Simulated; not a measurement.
# V_O (site 1) (+2) in a 88-atom cell of Li5SbO5 (C2/m), part 2 of 2

One charge state (+2) of a vacancy in Li5SbO5 (C2/m), run in a cell of 88 host atoms with 1 O taken out.

Plane-wave PAW DFT, PBEsol; relaxation and single points of a defect supercell at fixed charge in a uniform background.

So far: Starting point; Relaxation, PBEsol.

### Step 3. Levels and charges at this geometry

Level of this step: plane-wave PAW DFT, PBEsol; single point of a charged defect supercell on the structure relaxed with PBEsol.

The relaxed structure is kept and the sampling changed to a 2×2×2 shifted mesh. This run also reports how far each state near the gap is spread.

The sampling is now a 2×2×2 shifted mesh.

File qp2.point/input.yaml:

```yaml
crystal:
  checkpoint: "../qp2.relax.run"
  host: checkpoint
total_charge: 2
basis:
  ecutwfc: 420
  xc_grid: 2
hamiltonian:
  xc: pbesol
kpoints:
  mp_grid: { grid: [2, 2, 2], shift: [0.5, 0.5, 0.5] }
scf:
  occupations: { method: fermi_dirac, width: 0.01 }
  max_iter: 100
output:
  forces: true
  eigenvalues: true
  charged_corrections:
    epsilon: [3.28, 3.42, 3.24]
    static_epsilon: [[14.06, 0.0, 0.71], [0.0, 11.71, 0.0], [0.71, 0.0, 10.3]]
    defect_position: [0.572513, 0.572513, 0.412881]
  eigenstates: { localisation: true }
  populations: true
  band_densities: [{ bands: [v1, v1] }, { bands: [c1, c1] }]
  write_density: true
  write_potential: true
  volumetric_format: npy
  elf: true
checkpoint:
  read: "../qp2.relax.run"
  write: "../qp2.point.run"
  compress: false
  write_wavefunctions: false
  write_every: 100000
```

Command:

```console
> dft run input.yaml --threads 4 --pin off --max-ram 7536MiB --backend cpu --events-out ev --progress --plain --runs-dir out
```

Numbers of over 12 decimals in the logs are rounded to 6 here.

What it wrote:

```text
[...]
crystal.checkpoint: the structure is that of <dir>, a `relax` run, at its step 8: its result, under pbesol at a charge of 2 e; 87 atoms read, 0 with a starting moment; crystal.structure_sha256 for this input is
[...]
Crystal: 87 atoms, lattice volume = 855.080 Å³
Basis set: ecut = 420 eV, 16739 PW (Γ), exchange–correlation on 144×144×160 points (8 copies of the dense FFT grid, shifted against one another)
Bands: 323, of which v1, the nominal top of the filled ones, is band 236 counted from 1 (235 counted from 0)
Symmetry: 1 space group operations
[...]
k-points: 4 of 8 (time reversal used)
[...]
Stability of the state it starts from, as read at its close in the unpolarized treatment: not read negative (Ritz values of 1 − χ₀K, real part plus size of imaginary part, from 0.99 to 1.1, by its mixing steps under no symmetry)
[...]
iter 1 solved again at ethr=2.30e-6 eV; its pass at ethr=3.10e-3 eV (dr2=1.09e-2 eV) is discarded
[...]
SCF iter   7: F=-81335.654761 eV  HF=-81335.654761 eV  |F-HF|=2.55e-8  |Δ(HF+E_count)|=   1.11e-7  Δρ=3.17e-6  dr2=8.85e-8  ethr=2.12e-11  ⟨swp⟩=19.8  Hψ=10657  notcnv=0
SCF 1 converged in 7 iterations: F = -81335.654761 eV  dr2 = 8.85e-8
[...]
SCF converged after 7 iterations
Free energy (F): -81335.654761 eV
[...]
Internal energy: -81335.654761 eV  (E = F + TS)
E sigma→0 (E₀):  -81335.654761 eV
Fermi energy:    6.119638 eV
[...]
--- Forces (eV/Å), atoms counted from 1 ---
  atom   1  Li     0.00293921     0.00012401     0.01470959
  atom   2  Li    -0.00084098    -0.00004039     0.00096113
  [... 6 atoms left out ...]
  atom   9  O      0.04724646    -0.00010169     0.05636104
  [... 15 atoms left out ...]
  atom  25  Li    -0.00490827    -0.00148811     0.00631027
  [... 15 atoms left out ...]
  atom  41  O     -0.05108205    -0.03771226     0.03382974
  [... 5 atoms left out ...]
  atom  47  Li    -0.00466283     0.00141151     0.00528144
  [... 15 atoms left out ...]
  atom  63  O     -0.05151507     0.03978946     0.03262378
  [... 3 atoms left out ...]
  atom  67  Li     0.01145557    -0.00026997     0.00562671
  atom  68  Li     0.01020211    -0.00024356    -0.00412090
  [... 11 atoms left out ...]
  atom  80  Li     0.02073018    -0.00018258    -0.00639047
  [... 1 atom left out ...]
  atom  82  Sb     0.04858009    -0.00006163    -0.02260196
  [... 3 atoms left out ...]
  atom  86  O     -0.00812757    -0.00043554    -0.06349854
  [... 1 atom left out ...]
  max |Σ_I F_I| component: 7.00e-5 eV/Å
--- Charged-cell corrections in eV (Makov–Payne, q = +2.000 e, ε = [3.280, 3.420, 3.240] of the electrons, [[14.060, 0.000, 0.710], [0.000, 11.710, 0.000], [0.710, 0.000, 10.300]] with the ions) ---
[...]
F Makov-Payne    = n/a  (the rows are of the electrons' constant alone; dft place-levels tells what screens the charge)
[...]
--- Band table (eV) ---
[...]
[... further k-points left out ...]
--- Löwdin populations: 87 sites ---
  site symbol       q [e]
     0     Li      2.2553
     1     Li      2.2403
  [... 6 atoms left out ...]
     8      O      6.9666
  [... 15 atoms left out ...]
    24     Li      2.2517
  [... 15 atoms left out ...]
    40      O      6.9360
  [... 5 atoms left out ...]
    46     Li      2.2517
  [... 15 atoms left out ...]
    62      O      6.9361
  [... 3 atoms left out ...]
    66     Li      2.2468
    67     Li      2.2336
  [... 11 atoms left out ...]
    79     Li      2.2503
  [... 1 atom left out ...]
    81     Sb     12.9322
  [... 3 atoms left out ...]
    85      O      6.9819
  [... 1 atom left out ...]
  spilling = 0.009330 (of n_electrons = 472.000000)
--- Band densities, each state counted as filled ---
  window                                       electrons  max residual (eV)  cut levels
  bands: [v1, v1]                               2.000000             2.2e-9           0
  bands: [c1, c1]                               2.000000             2.8e-4           0
```

Wall time 98 s (4 threads of Arm Neoverse V2, shared host); peak memory 4.9 GiB.

Under PBEsol at a 2×2×2 shifted mesh the largest force component on this structure is 0.06 eV/Å.

From eigenstates.tsv, first k-point; energies on the run's zero. The participation number counts the atoms that a state is spread over, of 87; bands count from 0.

| spin | band | energy (eV) | occupation | participation | largest share on | share |
| --- | --- | --- | --- | --- | --- | --- |
| both | 230 | 4.710 | 2.00 | 27.6 | O84 | 0.06 |
| both | 231 | 4.822 | 2.00 | 24.8 | O62 | 0.07 |
| both | 232 | 4.902 | 2.00 | 15.4 | O73 | 0.12 |
| both | 233 | 4.912 | 2.00 | 14.6 | O30 | 0.13 |
| both | 234 | 4.953 | 2.00 | 12.1 | O73 | 0.17 |
| both | 235 | 4.956 | 2.00 | 11.8 | O30 | 0.17 |
| both | 236 | 7.300 | 0.00 | 12.0 | Sb82 | 0.20 |
| both | 237 | 8.634 | 0.00 | 36.3 | Sb39 | 0.07 |
| both | 238 | 8.822 | 0.00 | 41.9 | Sb72 | 0.07 |
| both | 239 | 9.148 | 0.00 | 29.2 | Sb28 | 0.08 |
| both | 240 | 9.354 | 0.00 | 29.3 | Li80 | 0.08 |

Under PBEsol at the first k-point of a 2×2×2 shifted mesh, the highest filled state is spread over 12 of 87 atoms, and the lowest empty one, 2.34 eV above it, is spread over 12 of 87 atoms.

Löwdin populations of the atoms near the centre, and their excess over far atoms of the same element, which can also hold differences between inequivalent host sites (the log counts sites from 0):

| atom | distance from the centre (Å) | electrons | excess |
| --- | --- | --- | --- |
| Li68 | 2.15 | 2.234 | -0.022 |
| Sb82 | 2.15 | 12.932 | 0.068 |
| Li47 | 2.25 | 2.252 | -0.004 |
| Li25 | 2.26 | 2.252 | -0.004 |
| Li80 | 2.30 | 2.250 | -0.006 |
| Li67 | 2.31 | 2.247 | -0.009 |
| O9 | 2.50 | 6.967 | -0.077 |
| O63 | 2.61 | 6.936 | -0.108 |

Smooth density of the highest filled band in the ab plane at fractional z = 0.413, through the centre, with atoms of Li and O within 0.45 Å of it.

Ten steps, logarithmic in the rise over the least value, from '0' (0.00 × 1e-2 Å⁻³) to '9' (2.45 × 1e-2 Å⁻³), each cell a mean:
```
00122100123554210111001246641
10000000013465420000000135775
41000000001345431000000013576
42000000000123321000000011345
32100000000001111001100000123
11100000000000000001100000001
00000000000000000000111000000
11100000000000000000011100000
33310000000000000000000000001
46752000000000000000000000001
25874100000000000000000111110
02453100000000000000000133321
10121000000000000000000134553
31000000000000000000000024665
32100000000000000000000012455
32100000000000000000000001233
21000000000000000000000000012
11000000000000000000000000000
00000000000000000000000000000
21000000000000111000000000011
55410000000001344210000000012
59951000000000368621000000001
27984100111110147641011221000
02564100123332002431001344200
```
Columns run along a (10.5 Å), rows up along b (10.5 Å). Atoms in or near the plane, at fractional coordinates: Li at (0.34, 0.34), O at (0.07, 0.08), Li at (0.32, 0.87), O at (0.08, 0.56), Li at (0.87, 0.32), O at (0.56, 0.08), Li at (0.84, 0.84).

Smooth density of the lowest empty band in the ab plane at fractional z = 0.413, through the centre, with atoms of Li and O within 0.45 Å of it.

Values in units of 1e-2 Å⁻³, 13 rows by 16 columns, each cell a mean:
```
0.3 0.3 0.2 0.1 0.1 0.0 0.1 0.0 0.0 0.0 0.0 0.0 0.0 0.0 0.3 0.3
0.1 0.5 0.4 0.1 0.1 0.1 0.0 0.1 0.0 0.0 0.0 0.0 0.0 0.0 0.0 0.2
0.0 0.1 0.2 0.1 0.1 0.3 0.5 0.3 0.1 0.0 0.0 0.0 0.0 0.0 0.0 0.0
0.0 0.0 0.0 0.1 0.4 0.3 1.4 1.8 1.1 0.4 0.1 0.0 0.0 0.0 0.0 0.0
0.1 0.0 0.0 0.0 0.1 0.1 2.1 4.7 3.8 2.0 0.7 0.1 0.0 0.0 0.0 0.0
0.2 0.5 0.2 0.0 0.0 0.0 1.2 6.7 9.1 5.3 2.3 0.7 0.1 0.0 0.0 0.0
0.0 0.1 0.2 0.0 0.1 0.1 0.7 2.0 7.3 8.3 4.2 1.7 0.4 0.0 0.0 0.0
0.1 0.0 0.0 0.0 0.0 0.1 0.2 1.1 0.9 2.9 2.9 1.8 0.8 0.1 0.1 0.0
0.0 0.0 0.0 0.0 0.0 0.0 0.1 0.1 0.1 0.1 0.2 0.3 0.3 0.1 0.1 0.0
0.0 0.0 0.0 0.0 0.0 0.0 0.0 0.1 0.1 0.0 0.1 0.3 0.1 0.0 0.1 0.1
0.4 0.3 0.1 0.0 0.0 0.0 0.0 0.0 0.1 0.0 0.0 0.0 0.1 0.2 0.1 0.1
2.6 2.8 0.6 0.1 0.0 0.0 0.0 0.0 0.5 0.3 0.0 0.0 0.1 0.4 0.5 0.2
0.9 3.5 1.0 0.2 0.0 0.0 0.0 0.1 0.1 0.2 0.0 0.0 0.0 0.1 0.2 0.3
```
Columns run along a (10.5 Å), rows up along b (10.5 Å). Atoms in or near the plane, at fractional coordinates: Li at (0.34, 0.34), O at (0.07, 0.08), Li at (0.32, 0.87), O at (0.08, 0.56), Li at (0.87, 0.32), O at (0.56, 0.08), Li at (0.84, 0.84).

ELF in the ab plane at fractional z = 0.413, through the centre, with atoms of Li and O within 0.45 Å of it. It is the smooth field of the valence electrons, not physical close to the nuclei.

Values in units of 1e-1, 13 rows by 16 columns, each cell a mean:
```
2.4 3.2 5.6 3.2 1.1 2.9 6.2 4.7 2.3 3.0 5.1 3.4 0.5 2.6 6.1 5.0
4.2 1.6 1.2 1.0 3.9 6.8 2.9 5.6 3.7 1.4 1.6 1.1 2.9 6.4 2.9 5.4
2.2 1.2 2.4 5.6 3.9 3.4 1.8 1.6 2.4 1.1 4.4 6.5 3.6 4.6 4.1 1.0
2.9 0.8 1.0 5.5 7.2 4.8 1.0 0.2 0.6 0.5 2.6 7.3 7.7 3.0 0.8 3.0
8.0 6.4 2.0 0.8 2.6 2.6 1.6 0.8 0.3 0.2 0.3 2.0 4.1 3.1 1.3 5.8
6.7 5.6 7.2 2.3 0.7 1.8 2.3 2.2 1.5 0.4 0.2 0.5 1.1 1.7 1.8 2.8
2.9 6.1 7.9 6.1 0.9 2.5 5.2 4.3 3.0 1.5 0.4 0.3 1.4 4.1 5.1 3.0
3.2 1.9 3.2 2.9 1.2 1.3 3.3 5.6 4.0 1.7 1.4 0.9 0.5 2.2 5.0 6.0
3.8 1.5 1.4 1.3 2.3 8.0 1.9 1.9 2.9 1.3 2.7 5.0 2.1 7.0 4.5 3.3
1.1 0.7 1.6 4.4 2.9 1.5 1.4 1.6 1.2 0.6 2.4 6.9 6.6 2.0 3.1 0.8
6.7 3.3 0.6 2.2 3.3 1.4 2.3 7.2 7.2 3.6 0.6 2.7 5.0 2.8 1.4 5.7
7.3 6.6 5.0 0.6 0.8 1.3 1.6 5.3 6.8 6.6 4.8 0.6 0.8 1.3 1.4 4.7
4.8 6.5 8.1 3.8 1.2 3.6 3.4 2.3 4.9 6.9 8.1 3.6 1.1 3.6 3.6 2.3
```
Columns run along a (10.5 Å), rows up along b (10.5 Å). Atoms in or near the plane, at fractional coordinates: Li at (0.34, 0.34), O at (0.07, 0.08), Li at (0.32, 0.87), O at (0.08, 0.56), Li at (0.87, 0.32), O at (0.56, 0.08), Li at (0.84, 0.84).

From the caveats of place-levels on the PBEsol run of this state at a 2×2×2 shifted mesh, each cut to its opening words:

- charge +2: it parts from the run at its places by a charge that spreads by about 1.5 Å along one vector (1.3 Å or more is wide), by its potential at epsilon [3.28, 3.42, [...]
- charge +2: its displacements don't fall off away from the defect: farther atoms stand 0.043 Å off the host's places

### Step 4. Summary of results

- charge: +2
- total moment: none, the run has no spin polarisation
- energy gained in the first finished relaxation of this state as set up: 3.38 eV, from the randomly displaced start
- largest displacement from the ideal sites: 0.37 Å
- atoms nearest to the centre: Li 2.15, Sb 2.15, Li 2.25, Li 2.26, Li 2.30, Li 2.31 Å
- highest filled state at the first k-point: spread over 12 of 87 atoms
- lowest empty state at the first k-point: 2.34 eV above it, spread over 12 of 87 atoms

**Reading.** At charge +2 the cell relaxes by 3.38 eV from its start (a figure that depends in part on that start) in its first finished relaxation; after the last one (PBEsol) atoms stand up to 0.37 Å from the ideal sites; at the first k-point the highest filled state is spread over 12 of 87 atoms and the lowest empty one lies 2.34 eV above it. place-levels (PBEsol) holds charge +2 at 0 μB, and puts (+2/+1) at 1.28 eV above the valence top, with a gap of 3.13 eV. The energy fell by 3.378 eV from the randomly displaced start; against the sites as typed, Li67 ends farthest off, by 0.37 Å, once the mean shift is taken out. Against a neutral run at the same places, place-levels reads the difference in charge as wide (1.54 Å where it is widest against the cell, wide from 1.28 Å); the carrier so read can be that of either run. What this leaves open: the images are only 8.1 Å apart; PBEsol makes the gap too small and tends to spread out bound carriers; spin–orbit coupling, which can matter with heavy atoms, is left out.

[Logs are printed without paths, hosts, clocks, repeated set-up lines and the standing remarks that a program may print on its own settings, such as how far it seeks lower states.]

[Hosts, paths, dates, database ids (printed as entryN), source tags and the programs' standing remarks are cut or masked in the printed files.]

[A defect's name tells the site on which it was built; relaxed atoms can leave that site.]

[For some hosts the program warned that the k-mesh of the response run may be too coarse for force constants and the static dielectric constant; such warnings are not shown here.]
